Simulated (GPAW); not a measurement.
# Bands by layer and vacuum level of monolayer H-NiS2

Wanted: the bands by layer, the work function or ionisation potential, and valence spectra of monolayer H-NiS2.

Calculated with GPAW 26.7.0; DFT, PBEsol, PAW datasets of GPAW, plane waves, scalar-relativistic.

## 1. Starting point

Symmetry: P6_3/mmc, No. 194, hexagonal system. The conventional cell has a = 3.516 Å, b = 3.516 Å, c = 9.985 Å, α = 90.00°, β = 90.00°, γ = 120.00°. Nearest to Ni lie 6 S at 2.30 Å. S has 1 S at 2.14 Å and 3 Ni at 2.30 Å nearest. Farther neighbours and most contacts between anions are not listed.

Coordinates:

```xyz
6
Lattice="3.5163 0.0000 0.0000 -1.7581 3.0452 0.0000 0.0000 0.0000 9.9846" Properties=species:S:1:pos:R:3 pbc="T T T"
Ni    0.0000    2.0301    2.4962
Ni    1.7581    1.0151    7.4885
S     1.7581    1.0151    3.5679
S     1.7581    1.0151    1.4244
S     0.0000    2.0301    8.5602
S     0.0000    2.0301    6.4168
```

## 2. The crystal that the slab is cut from

The crystal itself, as given and without relaxation, is the reference for what the surface changes.

File run.py:

```python
import json
import numpy as np
from ase import Atoms
from ase.parallel import paropen
from gpaw import GPAW, PW, FermiDirac, Mixer, MixerDif, setup_paths

setup_paths.insert(0, '.')
atoms = Atoms(['Ni', 'Ni', 'S', 'S', 'S', 'S'],
              cell=[[3.516258, 0.0, 0.0], [-1.758129, 3.045169, 0.0], [0.0, 0.0, 9.984633]],
              scaled_positions=[[0.333333, 0.666667, 0.25], [0.666667, 0.333333, 0.75], [0.666667, 0.333333, 0.357337], [0.666667, 0.333333, 0.142663], [0.333333, 0.666667, 0.857337], [0.333333, 0.666667, 0.642663]],
              pbc=(True, True, True),
              magmoms=[1.0, 1.0, 0.0, 0.0, 0.0, 0.0])
params = dict(mode=PW(420),
              xc='PBEsol',
              kpts={'size': (6, 6, 4), 'gamma': True},
              occupations=FermiDirac(0.05),
              nbands=-4,
              maxiter=200,
              txt='gs.txt',
              mixer=MixerDif(0.05, 8, 80))
atoms.calc = calc = GPAW(**params)
atoms.get_potential_energy()
ef = calc.get_fermi_level()
nk, ns = len(calc.get_ibz_k_points()), calc.get_number_of_spins()
out = dict(free=atoms.get_potential_energy(force_consistent=True), ef=ef, nel=calc.get_number_of_electrons(), cell=atoms.cell[:], frac=atoms.get_scaled_positions(wrap=False),
           eig=[[calc.get_eigenvalues(k, s) for k in range(nk)] for s in range(ns)], forces=atoms.get_forces(apply_constraint=False), moments=atoms.get_magnetic_moments())
with paropen('out.json', 'w') as f:
    json.dump(out, f, default=lambda a: a.tolist())
```

Run with:

```sh
> gpaw-setup -f PBEsol Ni > setup.log
> gpaw-setup -f PBEsol S > setup.log
> OMP_NUM_THREADS=1 mpirun -n 4 gpaw python run.py > run.log
```

Numbers of over 12 decimals in the logs are rounded to 6 here.

The program printed:

```text
__  _  _
 | _ |_)|_||  |
 |__||  | ||/\| - 26.7.0

units:  Angstrom and eV
cores:  4
OpenMP: True

Versions:

Paths:

Git-hashes:

OMP_NUM_THREADS: 1

Environment variables:
  GPAW_CPUPY:          False
  GPAW_DEBUG:          False
  GPAW_MPI_BACKEND:    cgpaw
  GPAW_MPI_OPTIONS:    None
  GPAW_NO_C_EXTENSION: False
  GPAW_NO_GPU_MPI:     False
  GPAW_TRACE:          False
  GPAW_USE_GPUS:       False

Input parameters:
  mode=PW(ecut=420.0),
  kpts=MonkhorstPack(size=(6, 6, 4), gamma=True),
  maxiter=200,
  mixer=Pulay(name='pulay', nmaxold=8, beta=0.05, weight=80, sigma=0.015, g_ss=None),
  nbands=-4,
  occupations=Occupations(name='fermi-dirac', width=0.05, fixmagmom=False),
  xc=XC(name='PBEsol')

Diagonalizing LCAO Hamiltonian
Converting LCAO to pw mode

        S

        S  Ni

        Ni S

           S

Atoms  # Å, Bohr magnetons
|   | symbol |         x |        y |        z |    initial magnetic moments |
|---|--------|-----------|----------|----------|-----------------------------|
| 0 |     Ni | -0.000002 | 2.030114 | 2.496158 | ( 0.0000,  0.0000,  1.0000) |
| 1 |     Ni |  1.758131 | 1.015055 | 7.488475 | ( 0.0000,  0.0000,  1.0000) |
| 2 |      S |  1.758131 | 1.015055 | 3.567879 | ( 0.0000,  0.0000,  0.0000) |
| 3 |      S |  1.758131 | 1.015055 | 1.424438 | ( 0.0000,  0.0000,  0.0000) |
| 4 |      S | -0.000002 | 2.030114 | 8.560195 | ( 0.0000,  0.0000,  0.0000) |
| 5 |      S | -0.000002 | 2.030114 | 6.416754 | ( 0.0000,  0.0000,  0.0000) |

Unit cell  # Å
| periodic |         x |        y |        z |  lengths |     angles |
|----------|-----------|----------|----------|----------|------------|
|      yes |  3.516258 | 0.000000 | 0.000000 | 3.516258 |  90.000000 |
|      yes | -1.758129 | 3.045169 | 0.000000 | 3.516258 |  90.000000 |
|      yes |  0.000000 | 0.000000 | 9.984633 | 9.984633 | 119.999998 |

Number of symmetries: 2
Symmetry operations  # r_c * U_cc + t_c -> r_c
|   | kind |            matrix            |
|---|------|------------------------------|
| 0 |  E   |  1, 0, 0,  0, 1, 0,  0, 0, 1 |
| 1 |  i   | -1, 0, 0,  0,-1, 0,  0, 0,-1 |

BZ-sampling:
  Number of BZ points: 144
  Number of IBZ points: 76

  Monkhorst-Pack size: [6, 6, 4]
  Monkhorst-Pack shift: [0.083333, 0.083333, 0.125]

K-points  # in reciprocal-cell coordinates
|     |                                coordinates |     weight |
|-----|--------------------------------------------|------------|
|   0 | (  0.00000000,   0.00000000,   0.00000000) | 0.00694444 |
|   1 | (  0.00000000,   0.00000000,   0.25000000) | 0.01388889 |
|   2 | (  0.00000000,   0.00000000,   0.50000000) | 0.00694444 |
|   3 | (  0.00000000,   0.16666667,  -0.25000000) | 0.01388889 |
|   4 | (  0.00000000,   0.16666667,   0.00000000) | 0.01388889 |
|   5 | (  0.00000000,   0.16666667,   0.25000000) | 0.01388889 |
|   6 | (  0.00000000,   0.16666667,   0.50000000) | 0.01388889 |
|   7 | (  0.00000000,   0.33333333,  -0.25000000) | 0.01388889 |
|   8 | (  0.00000000,   0.33333333,   0.00000000) | 0.01388889 |
|   9 | (  0.00000000,   0.33333333,   0.25000000) | 0.01388889 |
| ... |                                            |            |
|  75 | (  0.50000000,   0.50000000,   0.50000000) | 0.00694444 |

Plane wave coefficients: 2112
Cutoff: 420.0 eV

Spin-components: 2 (collinear spins)
Bands:           33
Projectors:      32
Spin-degeneracy: 1
Datatype:        complex128

  Storage: CPU
  Wave functions: 167_815_296 bytes (41_953_824 per core)
  Projectors: 66_109_056 bytes (16_527_264 per core)

Parallelization:
  kpt:    4
  domain: 1
  band:   1

Density:
  Valence electrons: 56.0
  Components: 2
  Grid points: [18 18 48]
  Charge: 0.0  # |e|

Potential:
  Grid points: [18 18 48]

species:
  Ni:
    name:    Nickel
    Z:       28.0
    valence: 16
    core:    12
    charge:  0.0  # [|e|]
    compensation charges:
      type: gauss
      rc: 0.36  # [Å]
      lmax: 2
    cutoffs:
      filter: 2.14  # [Å]
      core: 1.98  # [Å]
    projectors
    | kind |    occ | energy [eV] | rcut [Å] |
    |------|--------|-------------|----------|
    |   4s |  2.000 |      -5.661 |    1.164 |
    |   3p |  6.000 |     -71.261 |    1.207 |
    |   4p |  0.000 |      -1.193 |    1.207 |
    |   3d |  8.000 |      -8.901 |    1.138 |
    |    s |        |      21.550 |    1.164 |
    |    d |        |      18.310 |    1.138 |

    Using partial waves for Ni as LCAO basis

  S:
    name:    Sulfur
    Z:       16.0
    valence: 6
    core:    10
    charge:  0.0  # [|e|]
    compensation charges:
      type: gauss
      rc: 0.24  # [Å]
      lmax: 2
    cutoffs:
      filter: 1.77  # [Å]
      core: 1.66  # [Å]
    projectors
    | kind |    occ | energy [eV] | rcut [Å] |
    |------|--------|-------------|----------|
    |   3s |  2.000 |     -17.192 |    0.974 |
    |   3p |  4.000 |      -6.978 |    0.979 |
    |    s |        |      10.020 |    0.974 |
    |    p |        |      20.234 |    0.979 |
    |    d |        |       0.000 |    0.900 |

    Using partial waves for S as LCAO basis

Reference energy: -126025.974979  # eV

eigensolver:
  PPCG
  Converge bands: occupied
  niter=2

density mixing:
  Pulay-Mixer
  Linear mixing parameters: 0.05
  Old densities: 8
  Fourier metric: weight=80, sigma=0.015

occupation numbers:
  Fermi-Dirac:
    width: 0.0500  # eV

poisson solver:
  ecut: 3360.0  # eV

xc functional:
  name: PBEsol with 2 nearest neighbor stencil

Initialization done in: 3.402 s

convergence criteria:
- Maximum [total energy] change in last 3 cyles: 0.0005 eV / valence electron
- Maximum integral of absolute [dens]ity change: 0.0001 electrons / valence electron
- Maximum integral of absolute [eigenst]ate change: 4e-08 eV^2 / valence electron
maximum number of iterations: 200

SCF iterations
|iter     |     time |      energy | eigst |  dens |  magmom |
|---------|----------|-------------|-------|-------|---------|
|iter:   1|       0s |  -36.042173 | +0.50 |       |  +2.0008|
|iter:   2|       5s |  -34.632291 | -0.85 | -0.96 |  +1.9135|
|iter:   3|       9s |  -33.835329 | -0.97 | -1.06 |  +1.6897|
|iter:   4|      13s |  -33.807570 | -1.69 | -1.25 |  +1.6189|
|iter:   5|      18s |  -33.962189 | -1.18 | -1.26 |  +0.6528|
|iter:   6|      22s |  -33.852958 | -2.35 | -1.54 |  +0.6178|
|iter:   7|      26s |  -33.874739 | -2.31 | -1.70 |  +0.2404|
|iter:   8|      30s |  -33.860537c| -3.39 | -1.89 |  +0.2396|
|iter:   9|      35s |  -33.864088c| -3.60 | -1.99 |  +0.1320|
|iter:  10|      39s |  -33.862123c| -3.18 | -2.17 |  +0.0519|
|iter:  11|      44s |  -33.863327c| -4.10 | -2.60 |  +0.0316|
|iter:  12|      48s |  -33.863700c| -4.19 | -2.65 |  +0.0038|
|iter:  13|      53s |  -33.863754c| -5.14 | -3.17 |  +0.0034|
|iter:  14|      57s |  -33.863769c| -5.44 | -3.14 |  +0.0016|
|iter:  15|      62s |  -33.863783c| -6.17 | -3.50 |  +0.0024|
|iter:  16|      66s |  -33.863787c| -7.37 | -3.77 |  +0.0017|
|iter:  17|      70s |  -33.863792c| -6.74 | -3.88 |  +0.0008|
|iter:  18|      75s |  -33.863792c| -7.82c| -4.30c|  +0.0008|

Converged in 18 steps
SCF loop duration: 78.568 s (4.365 s/step)
Energy contributions relative to reference atoms: (reference = -126025.974979)

Energy contributions:
  Kinetic:          27.372001
  Coulomb:         -22.181367
  Zero:              0.345821
  External:          0.000000
  Xc:              -39.389847
  Entropy:          -0.020801
  Spinorbit:         0.000000
  ----------------------------
  Free energy:     -33.874192
  Extrapolated:    -33.863792

dipole moment: (0.000002, 0.000003, 0.000009)  # |e|*Ang

Total magnetic moment: (0.000000, 0.000000, 0.000787)

Local magnetic moments
|        x |        y |        z |
|----------|----------|----------|
| 0.000000 | 0.000000 | 0.000032 |  # Ni   0
| 0.000000 | 0.000000 | 0.000032 |  # Ni   1
| 0.000000 | 0.000000 | 0.000076 |  # S    2
| 0.000000 | 0.000000 | 0.000076 |  # S    3
| 0.000000 | 0.000000 | 0.000076 |  # S    4
| 0.000000 | 0.000000 | 0.000076 |  # S    5

Fermi level: 6.236
Eigenvalues  # (at kpt = [0.000, 0.000, 0.000])
| band index |      eig [eV] | occ [0-1] |      eig [eV] | occ [0-1] |
|------------|---------------|-----------|---------------|-----------|
|          0 |       -58.061 |     1.000 |       -58.061 |     1.000 |
|        ... |               |           |               |           |
|         15 |         0.988 |     1.000 |         0.988 |     1.000 |
|         16 |         2.822 |     1.000 |         2.822 |     1.000 |
|         17 |         2.822 |     1.000 |         2.823 |     1.000 |
|         18 |         2.911 |     1.000 |         2.911 |     1.000 |
|         19 |         2.911 |     1.000 |         2.911 |     1.000 |
|         20 |         4.537 |     1.000 |         4.537 |     1.000 |
|         21 |         4.674 |     1.000 |         4.674 |     1.000 |
|         22 |         5.609 |     1.000 |         5.608 |     1.000 |
|         23 |         6.251 |     0.425 |         6.251 |     0.425 |
|         24 |         6.251 |     0.424 |         6.252 |     0.424 |
|         25 |         6.421 |     0.024 |         6.422 |     0.024 |
|         26 |         6.422 |     0.024 |         6.422 |     0.024 |
|         27 |         6.430 |     0.020 |         6.430 |     0.020 |
|         28 |         6.430 |     0.020 |         6.430 |     0.020 |
|         29 |         6.575 |     0.001 |         6.576 |     0.001 |
|         30 |         6.575 |     0.001 |         6.576 |     0.001 |
|        ... |               |           |               |           |
|         32 |         8.531 |     0.000 |         8.531 |     0.000 |

No gap
No difference between direct/indirect transitions

Forces  # eV/Ang
|        x |        y |        z |
|----------|----------|----------|
|  0.00002 |  0.00002 | -0.00000 |  # Ni   0
| -0.00002 | -0.00002 |  0.00000 |  # Ni   1
| -0.00001 | -0.00002 |  0.06058 |  # S    2
| -0.00001 | -0.00002 | -0.06058 |  # S    3
|  0.00001 |  0.00002 |  0.06058 |  # S    4
|  0.00001 |  0.00002 | -0.06058 |  # S    5

Force computation time: 0.348  # s
```

Elapsed: 84 s, on 4 MPI ranks of Arm Neoverse V2, shared host.

Numbers from this step:

```yaml
free_energy: -33.87 eV
fermi_energy: 6.236 eV
```

The starting moments died away, so the state found is non-magnetic.

(Continued in part 2 of 4.)

[Logs are printed without paths, hosts, clocks, repeated set-up lines and the standing remarks that a program may print on its own settings, such as how far it seeks lower states.]

[Hosts, paths, dates, database ids (printed as entryN), source tags and the programs' standing remarks are cut or masked in the printed files.]

[Maps of the electrostatic potential energy from the unnamed code leave out the sawtooth potential of an applied field or a dipole correction, so their vacuum need not be flat; work functions include it.]
